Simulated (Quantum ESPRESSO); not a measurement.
# BeSe (F-43m): phonons against volume, part 3 of 8

Aim: how the vibrations of BeSe shift with volume, and the expansion that follows.

Experimental results on record:
- bulk modulus 92 GPa near room temperature (given in “High-Throughput Prediction of Finite-Temperature Properties using the Quasi-Harmonic Approximation”, 2016, arXiv:1603.06924)

Quantum ESPRESSO 7.5; DFT PBE, scalar-relativistic, plane waves, GBRV ultrasoft pseudopotentials.

So far. Step 2 (A first coarse run): The start is under 5.6 GPa at this level and looks like an insulator or semiconductor on this mesh. Step 3 (Relaxation): After the last step pw.x solved the final cell once more on a basis chosen for it, which moves the energy without moving the atoms.

The database entry behind the starting cell differs from later determinations by our own check (about 1.3 % short), so it need not match the best structure at ambient conditions.

## (4) Ground state at this cell

A tight ground state at this cell gives the energy of this member; its pressure is the stress at this cutoff, which can carry an offset from the finite basis.

Contents of scf.in:

```
&control
   calculation = 'scf'
   prefix = 'x'
   outdir = './tmp'
   pseudo_dir = './pseudo'
   tprnfor = .true.
   tstress = .true.
/
&system
   ibrav = 0
   nat = 2
   ntyp = 2
   ecutwfc = 45.0
   ecutrho = 270.0
   occupations = 'fixed'
   nbnd = 7
/
&electrons
   conv_thr = 1.0d-12
   mixing_beta = 0.7
   electron_maxstep = 100
/
ATOMIC_SPECIES
 Be      9.0122  Be.upf
 Se     78.9710  Se.upf
CELL_PARAMETERS angstrom
     0.000000000    2.590217091    2.590217091
     2.590217091    0.000000000    2.590217091
     2.590217091    2.590217091    0.000000000
ATOMIC_POSITIONS crystal
 Be     0.000000000   0.000000000   0.000000000
 Se     0.250000000   0.250000000   0.250000000
K_POINTS automatic
 8 8 8 0 0 0
```

Command:

```bash
OMP_NUM_THREADS=1 mpirun -n 8 pw.x -nk 8 -in scf.in > scf.out
```

What it wrote:

```text
[banner, memory and clock lines left out]
Program PWSCF v.7.5

     Message from routine setup:
     using ibrav=0 with symmetry is DISCOURAGED, use correct ibrav instead

     G-vector sticks info

     bravais-lattice index     =            0
     lattice parameter (alat)  =       6.9223  a.u.
     unit-cell volume          =     234.5498 (a.u.)^3
     number of atoms/cell      =            2
     number of atomic types    =            2
     number of electrons       =        10.00
     number of Kohn-Sham states=            7
     kinetic-energy cutoff     =      45.0000  Ry
     charge density cutoff     =     270.0000  Ry
     scf convergence threshold =      1.0E-12
     mixing beta               =       0.7000
     number of iterations used =            8  plain     mixing
     Exchange-correlation= SLA  PW   PBE  PBE
                           (   1   4   3   4   0   0   0)

     celldm(1)=   6.922294  celldm(2)=   0.000000  celldm(3)=   0.000000
     celldm(4)=   0.000000  celldm(5)=   0.000000  celldm(6)=   0.000000

     crystal axes: (cart. coord. in units of alat)
               a(1) = (   0.000000   0.707107   0.707107 )
               a(2) = (   0.707107   0.000000   0.707107 )
               a(3) = (   0.707107   0.707107   0.000000 )

     reciprocal axes: (cart. coord. in units 2 pi/alat)
               b(1) = ( -0.707107  0.707107  0.707107 )
               b(2) = (  0.707107 -0.707107  0.707107 )
               b(3) = (  0.707107  0.707107 -0.707107 )

     PseudoPot. # 1 for Be read from file:
     ./pseudo/Be.upf
     Pseudo is Ultrasoft, Zval =  4.0
     Using radial grid of  769 points,  6 beta functions with:
                l(1) =   0
                l(2) =   0
                l(3) =   0
                l(4) =   1
                l(5) =   1
                l(6) =   2
     Q(r) pseudized with 10 coefficients,  rinner =    1.000   1.000   1.000
                                                       1.000   1.000

     PseudoPot. # 2 for Se read from file:
     ./pseudo/Se.upf
     Pseudo is Ultrasoft + core correction, Zval =  6.0
     Using radial grid of  877 points,  6 beta functions with:
                l(1) =   0
                l(2) =   0
                l(3) =   1
                l(4) =   1
                l(5) =   2
                l(6) =   2
     Q(r) pseudized with  8 coefficients,  rinner =    1.300   1.300   1.300
                                                       1.300   1.300

     atomic species   valence    mass     pseudopotential
     Be                4.00     9.01220     Be( 1.00)
     Se                6.00    78.97100     Se( 1.00)

     24 Sym. Ops. (no inversion) found

   Cartesian axes

     site n.     atom                  positions (alat units)
         1        Be     tau(   1) = (   0.0000000   0.0000000   0.0000000  )
         2        Se     tau(   2) = (   0.3535534   0.3535534   0.3535534  )

     number of k points=    29
                       cart. coord. in units 2pi/alat
        k(    1) = (   0.0000000   0.0000000   0.0000000), wk =   0.0039062
        k(    2) = (   0.0883883   0.0883883  -0.0883883), wk =   0.0312500
        k(    3) = (   0.1767767   0.1767767  -0.1767767), wk =   0.0312500
        k(    4) = (   0.2651650   0.2651650  -0.2651650), wk =   0.0312500
        k(    5) = (  -0.3535534  -0.3535534   0.3535534), wk =   0.0156250
        k(    6) = (   0.1767767   0.0000000   0.0000000), wk =   0.0234375
        k(    7) = (   0.2651650   0.0883883  -0.0883883), wk =   0.0937500
        k(    8) = (   0.3535534   0.1767767  -0.1767767), wk =   0.0937500
        k(    9) = (  -0.2651650  -0.4419417   0.4419417), wk =   0.0937500
        k(   10) = (  -0.1767767  -0.3535534   0.3535534), wk =   0.0937500
        k(   11) = (  -0.0883883  -0.2651650   0.2651650), wk =   0.0937500
        k(   12) = (   0.0000000  -0.1767767   0.1767767), wk =   0.0468750
        k(   13) = (   0.3535534   0.0000000   0.0000000), wk =   0.0234375
        k(   14) = (   0.4419417   0.0883883  -0.0883883), wk =   0.0937500
        k(   15) = (  -0.1767767  -0.5303301   0.5303301), wk =   0.0937500
        k(   16) = (  -0.0883883  -0.4419417   0.4419417), wk =   0.0937500
[...]
k(   22) = (   0.3535534   0.1767767   0.0000000), wk =   0.0937500
        k(   23) = (  -0.2651650  -0.4419417   0.6187184), wk =   0.1875000
        k(   24) = (  -0.1767767  -0.3535534   0.5303301), wk =   0.0937500
        k(   25) = (  -0.1767767  -0.5303301   0.7071068), wk =   0.0937500
        k(   26) = (  -0.0883883  -0.4419417   0.6187184), wk =   0.1875000
        k(   27) = (   0.0000000  -0.3535534   0.5303301), wk =   0.0937500
        k(   28) = (  -0.7071068   0.1767767  -0.0000000), wk =   0.0468750
        k(   29) = (  -0.7071068   0.3535534   0.0000000), wk =   0.0234375

     Dense  grid:    17477 G-vectors     FFT dimensions: (  40,  40,  40)

     Smooth grid:     9577 G-vectors     FFT dimensions: (  30,  30,  30)

     Initial potential from superposition of free atoms

     starting charge       9.9998, renormalised to      10.0000
     Starting wfcs are    9 randomized atomic wfcs

     per-process dynamical memory:    21.3 Mb

     Self-consistent Calculation

     iteration #  1     ecut=    45.00 Ry     beta= 0.70
     Davidson diagonalization with overlap
     ethr =  1.00E-02,  avg # of iterations =  2.7

     Threshold (ethr) on eigenvalues was too large:
     Diagonalizing with lowered threshold

     Davidson diagonalization with overlap
     ethr =  2.88E-04,  avg # of iterations =  2.6

     total energy              =     -71.96427306 Ry
     estimated scf accuracy    <       0.03038424 Ry

     iteration #  2     ecut=    45.00 Ry     beta= 0.70
     Davidson diagonalization with overlap
     ethr =  3.04E-04,  avg # of iterations =  1.0

     total energy              =     -71.96596819 Ry
     estimated scf accuracy    <       0.00127266 Ry

     iteration #  3     ecut=    45.00 Ry     beta= 0.70
     Davidson diagonalization with overlap
     ethr =  1.27E-05,  avg # of iterations =  5.3

     total energy              =     -71.96611939 Ry
     estimated scf accuracy    <       0.00004918 Ry

     iteration #  4     ecut=    45.00 Ry     beta= 0.70
     Davidson diagonalization with overlap
     ethr =  4.92E-07,  avg # of iterations =  5.3

     total energy              =     -71.96615415 Ry
     estimated scf accuracy    <       0.00000243 Ry

     iteration #  5     ecut=    45.00 Ry     beta= 0.70
     Davidson diagonalization with overlap
     ethr =  2.43E-08,  avg # of iterations =  5.2

     total energy              =     -71.96615713 Ry
     estimated scf accuracy    <       0.00000004 Ry

     iteration #  6     ecut=    45.00 Ry     beta= 0.70
     Davidson diagonalization with overlap
     ethr =  4.39E-10,  avg # of iterations =  7.4

     total energy              =     -71.96615731 Ry
     estimated scf accuracy    <          2.3E-09 Ry

     iteration #  7     ecut=    45.00 Ry     beta= 0.70
     Davidson diagonalization with overlap
     ethr =  2.31E-11,  avg # of iterations =  4.9

     total energy              =     -71.96615731 Ry
     estimated scf accuracy    <          1.7E-11 Ry

     iteration #  8     ecut=    45.00 Ry     beta= 0.70
     Davidson diagonalization with overlap
     ethr =  1.71E-13,  avg # of iterations = 10.3

     End of self-consistent calculation

          k = 0.0000 0.0000 0.0000 (  1243 PWs)   bands (ev):

   -94.3796  -8.4701   5.1954   5.1954   5.1954   9.4112  10.2173

          k = 0.0884 0.0884-0.0884 (  1209 PWs)   bands (ev):

   -94.3795  -8.3217   3.9087   4.9918   4.9918   9.6916  10.5571

          k = 0.1768 0.1768-0.1768 (  1203 PWs)   bands (ev):

   -94.3795  -7.9193   1.8655   4.5898   4.5898   9.6174  11.0948

          k = 0.2652 0.2652-0.2652 (  1191 PWs)   bands (ev):

   -94.3795  -7.4262   0.2568   4.2678   4.2678   9.5074  11.2149

          k =-0.3536-0.3536 0.3536 (  1194 PWs)   bands (ev):

   -94.3795  -7.1806  -0.3747   4.1503   4.1503   9.4631  11.1704

          k = 0.1768 0.0000 0.0000 (  1211 PWs)   bands (ev):

   -94.3795  -8.2723   4.0887   4.6056   4.6056   9.6746  10.7749

          k = 0.2652 0.0884-0.0884 (  1204 PWs)   bands (ev):

   -94.3795  -7.9533   2.4675   4.1398   4.3040   9.7548  10.9973

          k = 0.3536 0.1768-0.1768 (  1193 PWs)   bands (ev):

   -94.3795  -7.4799   0.7984   3.8358   3.8574   9.8921  11.2189

          k =-0.2652-0.4419 0.4419 (  1196 PWs)   bands (ev):

   -94.3795  -7.1268  -0.1428   3.4301   3.8509   9.9486  11.1936

          k =-0.1768-0.3536 0.3536 (  1194 PWs)   bands (ev):

   -94.3795  -7.2101   0.0636   3.2639   4.1130  10.0976  11.3024

          k =-0.0884-0.2652 0.2652 (  1194 PWs)   bands (ev):

   -94.3795  -7.6453   1.2954   3.4250   4.5534  10.2510  11.2780

          k = 0.0000-0.1768 0.1768 (  1217 PWs)   bands (ev):

   -94.3795  -8.0876   2.8983   4.0398   4.9568  10.1496  10.7126

          k = 0.3536 0.0000 0.0000 (  1198 PWs)   bands (ev):

   -94.3795  -7.7350   2.3035   3.6045   3.6045   8.9835  10.9497

          k = 0.4419 0.0884-0.0884 (  1202 PWs)   bands (ev):

   -94.3795  -7.3437   1.2289   3.0367   3.2761   9.0342  10.8685

          k =-0.1768-0.5303 0.5303 (  1197 PWs)   bands (ev):

   -94.3795  -6.9835   0.3998   2.3056   3.2614   9.2906  12.2799

          k =-0.0884-0.4419 0.4419 (  1185 PWs)   bands (ev):

   -94.3795  -6.9335   0.3266   1.8571   3.5605   9.6779  12.9729

          k = 0.0000-0.3536 0.3536 (  1195 PWs)   bands (ev):

[...]
k = 0.5303-0.0000 0.0000 (  1202 PWs)   bands (ev):

[...]
k =-0.0884-0.6187 0.6187 (  1191 PWs)   bands (ev):

[...]
k = 0.0000-0.5303 0.5303 (  1202 PWs)   bands (ev):

[...]
k =-0.7071 0.0000 0.0000 (  1186 PWs)   bands (ev):

[...]
k = 0.3536 0.1768 0.0000 (  1196 PWs)   bands (ev):

   -94.3795  -7.5939   1.6078   3.0702   4.0612   9.9975  11.4281

          k =-0.2652-0.4419 0.6187 (  1191 PWs)   bands (ev):

   -94.3795  -7.1660   0.5804   2.5227   3.6113  10.4670  11.2246

          k =-0.1768-0.3536 0.5303 (  1198 PWs)   bands (ev):

   -94.3795  -6.9595   0.1082   2.4106   3.3834  10.6744  10.8788

          k =-0.1768-0.5303 0.7071 (  1191 PWs)   bands (ev):

   -94.3795  -7.0070   0.7526   2.3650   2.8421   9.3389  10.7849

          k =-0.0884-0.4419 0.6187 (  1193 PWs)   bands (ev):

   -94.3795  -6.7909   0.5982   1.6434   2.6665   9.9559  12.1471

          k = 0.0000-0.3536 0.5303 (  1189 PWs)   bands (ev):

   -94.3795  -6.8658   0.6746   1.4916   3.0315  10.5306  11.9609

          k =-0.7071 0.1768-0.0000 (  1192 PWs)   bands (ev):

   -94.3795  -6.7242   0.4524   2.1399   2.2791   9.0274  10.4327

          k =-0.7071 0.3536 0.0000 (  1176 PWs)   bands (ev):

   -94.3795  -6.7078   0.8751   1.4993   2.0000  11.3215  12.2574

     highest occupied, lowest unoccupied level (ev):     5.1954    7.8643

!    total energy              =     -71.96615731 Ry
     estimated scf accuracy    <          8.0E-13 Ry

     The total energy is the sum of the following terms:
     one-electron contribution =     -16.71805717 Ry
     hartree contribution      =       7.83991122 Ry
     xc contribution           =     -34.80230989 Ry
     ewald contribution        =     -28.28570148 Ry

     convergence has been achieved in   8 iterations

     Forces acting on atoms (cartesian axes, Ry/au):

     atom    1 type  1   force =     0.00000000    0.00000000    0.00000000
     atom    2 type  2   force =     0.00000000    0.00000000    0.00000000

     Total force =     0.000000     Total SCF correction =     0.000000

     Computing stress (Cartesian axis) and pressure

          total   stress  (Ry/bohr**3)                   (kbar)     P=        0.29
   0.00000196   0.00000000  -0.00000000            0.29        0.00       -0.00
   0.00000000   0.00000196  -0.00000000            0.00        0.29       -0.00
  -0.00000000  -0.00000000   0.00000196           -0.00       -0.00        0.29

     XML data file, charge density, pseudopotentials, collected wavefunctions
```

It took 2.1 s on 8 MPI ranks of Arm Neoverse V2, shared host.

On a basis chosen for the relaxed cell the pressure is 0.029 GPa, small enough for phonons.

[end of part 3 of 8]

[Logs are printed without paths, hosts, clocks, repeated set-up lines and the standing remarks that a program may print on its own settings, such as how far it seeks lower states.]

[Hosts, paths, dates, database ids (printed as entryN), source tags and the programs' standing remarks are cut or masked in the printed files.]

[A step with changed settings may run another functional than the one named; its input shows which.]

[Of the runs on displaced cells, only some may be shown.]
